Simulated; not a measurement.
# V_C (0) in a 54-atom cell of SiC (F-43m), part 2 of 2

Wanted: the geometry of V_C at charge 0 in SiC (F-43m), and the states that it brings. We take a cell of 54 host atoms with 1 C taken out.

Plane-wave PAW DFT, r2SCAN and PBEsol; relaxation and single points of a defect supercell.

So far: Starting point; Geometry, r2SCAN.

## 2. Geometry, r2SCAN (continued)

Level of this step: plane-wave PAW DFT, r2SCAN; relaxation of all atoms of a defect supercell.

The steps of the relaxation:

```
step  energy less that of the first step (eV)  largest force component (eV/Å)
   1                                   0.0000                          1.8243
   2                                  -1.2242                          1.0014
   3                                  -1.6745                          0.1532
   4                                  -1.6801                          0.0671
   5                                  -1.6820                          0.0418
   6                                  -1.6828                          0.0277
   7                                  -1.6830                          0.0126
```

The atoms that moved most (Å, from the sites as typed, ahead of the random displacement, the mean shift of all atoms taken out):

```
atom      dx      dy      dz  length
Si32   0.021   0.051  -0.039   0.068
Si28   0.021  -0.045   0.045   0.067
 C24  -0.001  -0.027   0.028   0.039
 C31  -0.001   0.028  -0.026   0.039
Si27  -0.016  -0.006  -0.012   0.021
 C22  -0.015   0.004  -0.011   0.019
Si44  -0.014   0.006   0.011   0.019
 C12   0.003  -0.018   0.003   0.019
```

The largest force component ends at 0.0126 eV/Å, within the tolerance of 0.02 eV/Å. The energy fell by 1.68 eV, counted from the randomly displaced start.

The atoms nearest to the centre after the run:

```
atom  distance (Å)
Si32         1.847
Si28         1.849
Si27         1.905
Si44         1.905
 C31         3.041
 C24         3.043
 C16         3.078
 C12         3.082
 C29         3.086
 C45         3.087
 C33         3.088
 C39         3.090
 C43         3.092
 C26         3.093
 C10         3.094
 C22         3.099
```

## 3. Single point

This run also reports how far each state near the gap is spread, and the spin density at the nuclei.

q0_M2.point/input.yaml reads:

```yaml
crystal:
  checkpoint: "../q0_M2.relax.run"
  host: checkpoint
basis:
  ecutwfc: 500
  xc_grid: 2
hamiltonian:
  xc: r2scan
kpoints:
  mp_grid: { grid: [2, 2, 2], shift: [0.5, 0.5, 0.5] }
magnetization:
  spin_polarized: true
  initial_magnetization: 2
  spin_locking: { lock_magnetization: hard }
scf:
  occupations: { method: fixed }
  max_iter: 100
output:
  forces: true
  eigenvalues: true
  charged_corrections:
    epsilon: 7.01
    static_epsilon: 10.34
    defect_position: [0.416667, 0.416667, 0.416667]
  eigenstates: { localisation: true }
  populations: true
  efg: {}
  band_densities: [{ bands: [v1, v1] }, { bands: [c1, c1] }]
  write_density: true
  write_potential: true
  volumetric_format: npy
checkpoint:
  read: "../q0_M2.relax.run"
  write: "../q0_M2.point.run"
  compress: false
  write_wavefunctions: false
  write_every: 100000
```

Run with:

```bash
dft run input.yaml --threads 4 --pin off --max-ram 7536MiB --backend cpu --events-out ev --progress --plain --runs-dir out
```

Numbers of over 12 decimals in the logs are rounded to 6 here.

Log:

```text
[...]
crystal.checkpoint: the structure is that of <dir>, a `relax` run, at its step 7: its result, under r2scan at a charge of 0 e; 53 atoms read, 0 with a starting moment; crystal.structure_sha256 for this input is
[...]
Crystal: 53 atoms, lattice volume = 558.130 Å³
Basis set: ecut = 500 eV, 14163 PW (Γ), exchange–correlation on 144×144×144 points (8 copies of the dense FFT grid, shifted against one another)
Bands: 160, of which v1, the nominal top of the filled ones, is band 106 counted from 1 (105 counted from 0)
Symmetry: 1 space group operations
[...]
k-points: 4 of 8 (time reversal used)
[...]
Stability of the state it starts from, as read at its close in the collinear treatment: not read, because the mixer in use, unlike msr1, does not test its closes by its own steps (another_mixer); its run was given moments
Starting moments: Σ|m| = 2 μB on 53 of 53 sites; this step starts from the density that it was given
[...]
SCF iter   1: F=—  HF=-23809.210225 eV  |F-HF|=—  |Δ(HF+E_count)|=         —  Δρ=6.70e-7 (↑6.05e-7 ↓6.70e-7)  dr2=7.21e-9  dr2_τ=2.17e-11  dr2_m=5.97e-11  M=2.000 μB ∫|m|=2.100 μB  β_m=1.20  ethr=1.08e-11  ⟨swp⟩=3.5  Hψ=2994  notcnv=0
[...]
SCF iter   2: F=-23809.210225 eV  HF=-23809.210225 eV  |F-HF|=2.32e-9  |Δ(HF+E_count)|=   2.40e-9  Δρ=4.93e-7 (↑4.58e-7 ↓4.93e-7)  dr2=3.80e-9  dr2_τ=1.23e-11  dr2_m=2.75e-11  M=2.000 μB ∫|m|=2.100 μB  ethr=3.40e-12  ⟨swp⟩=7.0  Hψ=5357  notcnv=0
SCF 1 converged in 2 iterations: F = -23809.210225 eV  dr2 = 3.80e-9
[...]
this state was not tested for a lower state beside it, because the mixer in use, unlike msr1, does not test its closes by its own steps (another_mixer; see scf.mixing.algorithm and scf.lower_state_search)
SCF converged after 2 iterations
Magnetization: 2.0000 μB (107.0000 up, 105.0000 down)
Absolute magnetization: 2.1030 μB (∫|ρ↑−ρ↓|, with the PAW one-centre terms)
[...]
Per-site moments (μB) at R_I (Å): [(0.000673781, 0.778263), (0.00089262, 0.776147), (0.0086592, 0.776091), [... 50 left out ...]
Free energy (F): -23809.210225 eV
[...]
Internal energy: -23809.210225 eV  (E = F + TS)
E sigma→0 (E₀):  -23809.210225 eV
Fermi energy:    11.355311 (↑ 11.410970, ↓ 8.997074) eV
[...]
--- Forces (eV/Å), atoms counted from 1 ---
  atom   1  Si     0.00010892    -0.00072628    -0.00175401
  atom   2  C     -0.00171072     0.00133441    -0.00078737
  [... 9 atoms left out ...]
  atom  12  C      0.00260930    -0.00411358    -0.00364876
  [... 3 atoms left out ...]
  atom  16  C     -0.00179801     0.00485700     0.00102757
  [... 7 atoms left out ...]
  atom  24  C     -0.00183462     0.00195810    -0.00504959
  [... 2 atoms left out ...]
  atom  27  Si     0.00469265    -0.01068255     0.00317058
  atom  28  Si    -0.00180268     0.00673526     0.00965466
  atom  29  C      0.00552199     0.00332104    -0.00155675
  [... 1 atom left out ...]
  atom  31  C      0.00139725     0.00404400     0.00039676
  atom  32  Si     0.00032269    -0.01256409    -0.00089448
  [... 11 atoms left out ...]
  atom  44  Si     0.00511657     0.01256310    -0.00159437
  atom  45  C     -0.00414957    -0.00297209     0.00209982
  [... 8 atoms left out ...]
  max |Σ_I F_I| component: 1.65e-3 eV/Å
--- PAW observables at the nuclei: V_zz in 10²¹ V/m², potentials from the cell's mean, atoms counted from 1 ---
  [... 22 lines on atoms farther from the defect left out ...]
  atom  12  C  V_zz =    +0.598723   η = 0.2571   by run symmetry: allowed
            electrostatic potential = -418.278136 V   contact ρ = 864.795626 e/Å³   contact ρ_s (e/Å³): all electrons +0.226974, valence +0.233873
  [... 6 lines on atoms farther from the defect left out ...]
  atom  16  C  V_zz =    +0.626507   η = 0.2519   by run symmetry: allowed
[...]
atom  24  C  V_zz =    +1.140048   η = 0.1101   by run symmetry: allowed
[...]
atom  27  Si V_zz =    +1.697996   η = 0.0586   by run symmetry: allowed
[...]
atom  28  Si V_zz =    +4.192190   η = 0.2882   by run symmetry: allowed
[...]
atom  29  C  V_zz =    +0.461405   η = 0.1273   by run symmetry: allowed
[...]
atom  31  C  V_zz =    +1.140096   η = 0.1147   by run symmetry: allowed
[...]
atom  32  Si V_zz =    +4.116411   η = 0.3082   by run symmetry: allowed
[...]
atom  44  Si V_zz =    +2.801577   η = 0.0372   by run symmetry: allowed
[...]
atom  45  C  V_zz =    +0.404976   η = 0.2571   by run symmetry: allowed
[...]
--- Band table (eV; the first three rows and the last of 8) ---
[...]
[... further k-points left out ...]
--- Löwdin populations: 53 sites ---
  site symbol       q [e]    m [muB]
     0     Si      2.8969     0.0020
     1      C      5.0217     0.0026
  [... 9 atoms left out ...]
    11      C      4.9999     0.0255
  [... 3 atoms left out ...]
    15      C      4.9991     0.0250
  [... 7 atoms left out ...]
    23      C      4.9836     0.0022
  [... 2 atoms left out ...]
    26     Si      3.2766     0.4810
    27     Si      3.1915     0.2368
    28      C      5.0066     0.0465
  [... 1 atom left out ...]
    30      C      4.9832     0.0018
    31     Si      3.1942     0.2422
  [... 11 atoms left out ...]
    43     Si      3.2348     0.4008
    44      C      5.0054     0.0430
  [... 8 atoms left out ...]
  spilling = 0.010534 (of n_electrons = 212.000000)
--- Band densities, each state counted as filled ---
  window                                       electrons  max residual (eV)  cut levels
  bands: [v1, v1]                    1.000000 + 1.000000             3.1e-5           0
  bands: [c1, c1]                    1.000000 + 1.000000             1.9e-5           0
```

Run time: 58 s. Hardware: 4 threads of Arm Neoverse V1, shared host; peak memory 2.7 GiB; 3.8 min of CPU time.

States next to the filling edge at the first k-point, on the run's own zero (eigenstates.tsv). The participation number counts the atoms that a state is spread over, of 53; bands count from 0.

```
spin  band  energy (eV)  occupation  participation  largest share on  share
down    99        8.358        1.00           37.4               C31   0.04
down   100        8.414        1.00           38.5               C53   0.05
down   101        8.514        1.00           36.3               C53   0.04
down   102        8.526        1.00           35.9               C53   0.05
down   103        8.989        1.00           34.0                C6   0.04
down   104        8.997        1.00           34.4               C14   0.05
down   105       11.837        0.00           16.3              Si27   0.19
down   106       12.104        0.00           45.4              Si44   0.06
down   107       12.116        0.00           45.1              Si32   0.05
down   108       12.388        0.00           38.2              Si27   0.09
down   109       12.420        0.00           14.9              Si28   0.16
  up   101        8.484        1.00           36.5               C53   0.04
  up   102        8.492        1.00           35.8               C18   0.05
  up   103        8.963        1.00           33.4                C6   0.05
  up   104        8.963        1.00           33.5               C14   0.05
  up   105       10.855        1.00            8.6              Si27   0.28
  up   106       11.411        1.00            8.5              Si44   0.28
  up   107       11.784        0.00           10.9              Si32   0.19
  up   108       12.033        0.00           47.9              Si32   0.04
  up   109       12.114        0.00           45.5              Si44   0.05
  up   110       12.236        0.00           48.1              Si27   0.04
  up   111       12.817        0.00           48.6              Si32   0.04
```

Under r2SCAN at the first k-point of a 2×2×2 shifted mesh, the highest filled state is spin up, spread over 8 of 53 atoms, and the lowest empty one, 0.37 eV above it, is spin up, spread over 11 of 53 atoms.

Löwdin populations of the atoms near the centre, and their excess over far atoms of the same element, which can also hold differences between inequivalent host sites (the log counts sites from 0):

```
atom  distance from the centre (Å)  electrons  excess
Si32                          1.85      3.194   0.297
Si28                          1.85      3.191   0.294
Si27                          1.90      3.277   0.379
Si44                          1.90      3.235   0.337
 C31                          3.04      4.983  -0.038
 C24                          3.04      4.984  -0.038
 C16                          3.08      4.999  -0.022
 C12                          3.08      5.000  -0.022
```

The largest moments in the atoms' spheres: Si27 0.11, Si44 0.09, Si32 0.05, Si28 0.05, C10 0.04, C33 0.04 μB.

Contact couplings A = (2/3) μ0 ge μB gN μN ρs / (2S h), for each element's most abundant magnetic isotope:

```
atom  isotope  distance from the centre (Å)  contact spin density (e/Å³)  A (MHz)
Si27     29Si                          1.90                         3.76   -247.4
Si44     29Si                          1.90                         3.14   -206.6
Si32     29Si                          1.85                         2.06   -135.8
Si28     29Si                          1.85                         2.01   -132.4
 Si3     29Si                          4.74                        0.402    -26.5
 Si7     29Si                          4.74                        0.400    -26.3
 C10      13C                          3.09                        0.305     25.4
 Si9     29Si                          4.75                        0.385    -25.3
Si21     29Si                          4.74                        0.359    -23.7
 C33      13C                          3.09                        0.280     23.4
```

Spin density in the ac plane at fractional y = 0.417, through the centre, with atoms of C within 0.45 Å of it.

Ten even steps from '_' (-0.01 e/Å³) to '@' (0.13 e/Å³), each cell a mean:
```
________________....::....________________....::....
..______________..........__________________........
..________________........____________________......
..________________........______________________....
....__....____......::::..________________________..
......::....____..::::::..__________________________
__....::..________..----..__________________________
____......____....__..::....________________________
____________..----::..______________________________
__________..::++****==..____________________________
__..______..::==****++--....________________________
__....____..::::--------::....____....______________
....::..__..::--::..__..::::::..__..::..............
::::----....--++==::____..--==--....--::::::........
::::::--::__::**%%**::__..==##**::__::--::::::::::::
..........__..==@@@@**::::==%%%%==..__..............
....____....__..++%%##==::--**%%++..__......____....
__________..____..--++==--::--==--..____..__________
____________..______..........::..______..__________
______________........________________....__________
________________....::::..__________..::..__________
__________________..::--::..______..::::..__________
________________....::::......____............______
______________....::::::..________________........__
```
Columns run along a (9.2 Å), rows up along c (9.2 Å). Atoms in or near the plane, at fractional coordinates: C at (0.08, 0.08), C at (0.08, 0.42), C at (0.08, 0.75), C at (0.42, 0.08), C at (0.42, 0.75), C at (0.75, 0.08), C at (0.75, 0.42), C at (0.75, 0.75).

Electrostatic potential energy in the ac plane at fractional y = 0.417, through the centre, with atoms of C within 0.45 Å of it. With pseudopotentials it is smooth inside the atoms' cores, unlike the true potential.

Values in eV, 13 rows by 16 columns, each cell a mean:
```
-12   6  10   7 -10 -17   1   9   9  -3 -19  -5   8  10   4 -16
  1   6  12  12   8   2   4  10  12  10   4   2   9  12  11   6
-18 -29   3  11  10  -4 -33  -8  10  11   5 -28 -19   9  11   9
 -7 -41 -20   3  -4  -2 -31 -35   2  -1   0 -18 -42  -6   2  -2
-10   3   5   4 -20 -22   0   4   6  -8 -21  -3   4   6   0 -21
 -4   6  12  11   3  -8   1  10  12   8  -3  -1   9  12  10   0
 -9 -10   9  12  12  11  11  12  12  12   6 -14  -3  11  12   9
-16 -51 -16   7   6  10  12  12  10   5   4 -31 -47  -3   6   5
 -5  -5  -3   3 -14  -9   8  12   8  -8 -16  -2  -8   1  -2 -18
 -9   6  11  10  -2 -11   2  11  12   3 -11  -5   8  11   7  -8
  0   3  11  12  10   3   0  10  12  12   6  -1   6  12  12   9
-20 -45  -7   9   8  -5 -44 -22   8   8   5 -35 -36   3   9   8
 -3 -24 -15   2  -9  -4 -16 -25   1  -6  -7  -7 -28  -5  -1 -10
```
Columns run along a (9.2 Å; values clipped at the 3rd and 97th percentile), rows up along c (9.2 Å). Atoms in or near the plane, at fractional coordinates: C at (0.08, 0.08), C at (0.08, 0.42), C at (0.08, 0.75), C at (0.42, 0.08), C at (0.42, 0.75), C at (0.75, 0.08), C at (0.75, 0.42), C at (0.75, 0.75).

Valence density in the ac plane at fractional y = 0.417, through the centre, with atoms of C within 0.45 Å of it. It is the smooth field of the valence electrons, not physical close to the nuclei.

Ten even steps from '0' (0.1 e/Å³) to '9' (1.8 e/Å³), each cell a mean:
```
12222211112222211112222211
11100011111000011111000011
32100001232100001231000002
45310001355200001454200002
68741001379631001488520002
69984101379973101489952112
48996311258985211369974212
24565321134664321235654211
12222221112222211112222211
11100011111100011111000011
32100000111000001232000002
45310000010000001354200002
68741000000000001488520002
69974100000000001489952112
48996311100000111369974212
24565321110000111235654211
12222211111000011112222211
11100011111000011111000011
32100001232100001221000002
45310001354200001354200002
68741001378631001478520002
59984101379963101489952112
48996311259995211369974212
24565321135665311235654211
```
Columns run along a (9.2 Å), rows up along c (9.2 Å). Atoms in or near the plane, at fractional coordinates: C at (0.08, 0.08), C at (0.08, 0.42), C at (0.08, 0.75), C at (0.42, 0.08), C at (0.42, 0.75), C at (0.75, 0.08), C at (0.75, 0.42), C at (0.75, 0.75).

## 4. Single point on the relaxed structure, PBEsol

PBEsol on the same structure is run to see how far the result rests on the functional, though not on the errors that semilocal functionals share.

q0_M2.pbesol/input.yaml reads:

```yaml
crystal:
  checkpoint: "../q0_M2.relax.run"
  host: checkpoint
basis:
  ecutwfc: 420
  xc_grid: 2
hamiltonian:
  xc: pbesol
kpoints:
  mp_grid: { grid: [2, 2, 2], shift: [0.5, 0.5, 0.5] }
magnetization:
  spin_polarized: true
  initial_magnetization: 2
  spin_locking: { lock_magnetization: hard }
scf:
  occupations: { method: fermi_dirac, width: 0.01 }
  max_iter: 100
output:
  forces: true
  eigenvalues: true
  charged_corrections:
    epsilon: 7.01
    static_epsilon: 10.34
    defect_position: [0.416667, 0.416667, 0.416667]
checkpoint:
  write: "../q0_M2.pbesol.run"
  compress: false
  write_wavefunctions: false
  write_every: 100000
```

Log:

```text
[...]
Crystal: 53 atoms, lattice volume = 558.130 Å³
Basis set: ecut = 420 eV, 10969 PW (Γ), exchange–correlation on 128×128×128 points (8 copies of the dense FFT grid, shifted against one another)
Bands: 160, of which v1, the nominal top of the filled ones, is band 106 counted from 1 (105 counted from 0)
Symmetry: 1 space group operations
[...]
k-points: 4 of 8 (time reversal used)
[...]
Starting moments: Σ|m| = 2 μB on 53 of 53 sites
[...]
SCF iter   1: F=—  HF=-23248.496144 eV  |F-HF|=—  |Δ(HF+E_count)|=         —  Δρ=7.33e-2 (↑7.11e-2 ↓7.33e-2)  dr2=1.47e2  dr2_m=5.05e-2  M=2.000 μB ∫|m|=2.000 μB  β_m=0.30  ethr=3.10e-3  ⟨swp⟩=6.0  Hψ=5728  notcnv=0  defer=168
[...]
spin=Collinear: Kerker preconditioning applied to the charge; magnetization (m = ρ↑ − ρ↓) channel mixes plain (no charge-response kernel on spin).
[...]
--- Forces (eV/Å), atoms counted from 1 ---
  atom   1  Si    -0.00914474    -0.00962586    -0.01115413
  atom   2  C      0.01829450    -0.00795374    -0.01405973
  [... 9 atoms left out ...]
  atom  12  C     -0.01701482    -0.03589481     0.02571046
  [... 3 atoms left out ...]
  atom  16  C     -0.04391298     0.06128252    -0.03959398
  [... 7 atoms left out ...]
  atom  24  C      0.05267671     0.00554730    -0.00320077
  [... 2 atoms left out ...]
  atom  27  Si    -0.12675345    -0.07852410    -0.02336197
  atom  28  Si    -0.11389321     0.23886444    -0.22121672
  atom  29  C     -0.00450644    -0.04302204     0.05335453
  [... 1 atom left out ...]
  atom  31  C      0.07481163     0.00888570     0.00369234
  atom  32  Si    -0.15508721    -0.23723817     0.23251790
  [... 11 atoms left out ...]
  atom  44  Si    -0.10737343     0.03184512     0.06428396
  atom  45  C      0.05176934    -0.13444832    -0.13180114
  [... 8 atoms left out ...]
  max |Σ_I F_I| component: 5.84e-6 eV/Å
--- Band table (eV; the first three rows and the last of 8) ---
[...]
[... further k-points left out ...]
[key lines of the parts left out:]
SCF converged after 12 iterations
Magnetization: 2.0000 μB (107.0000 up, 105.0000 down)
Free energy (F): -23203.879770 eV
Fermi energy:    10.934351 (↑ 11.125966, ↓ 9.906562) eV
```

Run time: 60 s. Hardware: 4 threads; peak memory 2.1 GiB.

Under PBEsol at a 2×2×2 shifted mesh the largest force component on this structure is 0.24 eV/Å, so it isn't at rest in these settings.

The largest moments in the atoms' spheres: Si27 0.08, Si44 0.06, Si28 0.05, Si32 0.05, C29 0.03, C33 0.03 μB.

From the caveats of place-levels on the r2SCAN run of this state at a 2×2×2 shifted mesh, each cut to its opening words:

- charge 0 (2 μB): filled levels lie above empty ones at the fixed electron count
- charge 0 (2 μB): flagged: stability check not made

## 5. What came out

```json
{"charge": "0", "total moment": "2.00 μB, locked in the input", "energy over the lowest state of this charge, uncorrected": "0.13 eV", "energy gained in the first finished relaxation of this state as set up": "1.68 eV, from the randomly displaced start", "largest displacement from the ideal sites (r2SCAN)": "0.07 Å", "atoms nearest to the centre (r2SCAN)": "Si 1.85, Si 1.85, Si 1.90, Si 1.90, C 3.04, C 3.04, C 3.08, C 3.08, C 3.09, C 3.09, C 3.09, C 3.09, C 3.09, C 3.09 Å", "highest filled state at the first k-point": "spin up, spread over 8 of 53 atoms", "lowest empty state at the first k-point": "0.37 eV above it, spin up, spread over 11 of 53 atoms", "largest contact hyperfine coupling": "-247 MHz (29Si, Si27)"}
```

In words: At charge 0 the cell relaxes by 1.68 eV from its start (a figure that depends in part on that start) in its first finished relaxation; after the last one (r2SCAN) atoms stand up to 0.07 Å from the ideal sites; at the first k-point the highest filled state is spread over 8 of 53 atoms and the lowest empty one lies 0.37 eV above it. place-levels (r2SCAN) holds charge 0 at 0 μB (lowest) and 2 μB (0.13 eV over the lowest), and puts (+1/0) at 1.69 eV and (0/−2) at 2.16 eV (with band filling) above the valence top, with a gap of 1.71 eV. Another run of this charge, with another spin or start, lies 0.13 eV lower under r2SCAN at a 2×2×2 shifted mesh, a margin that sampling or further relaxation can turn. The energy fell by 1.683 eV from the randomly displaced start; against the sites as typed, Si32 ends farthest off, by 0.07 Å, once the mean shift is taken out. Keep in mind: r2SCAN makes the gap too small and tends to spread out bound carriers.

[Logs are printed without paths, hosts, clocks, repeated set-up lines and the standing remarks that a program may print on its own settings, such as how far it seeks lower states.]

[Hosts, paths, dates, database ids (printed as entryN), source tags and the programs' standing remarks are cut or masked in the printed files.]

[A defect's name tells the site on which it was built; relaxed atoms can leave that site.]

[For some hosts the program warned that the k-mesh of the response run may be too coarse for force constants and the static dielectric constant; such warnings are not shown here.]
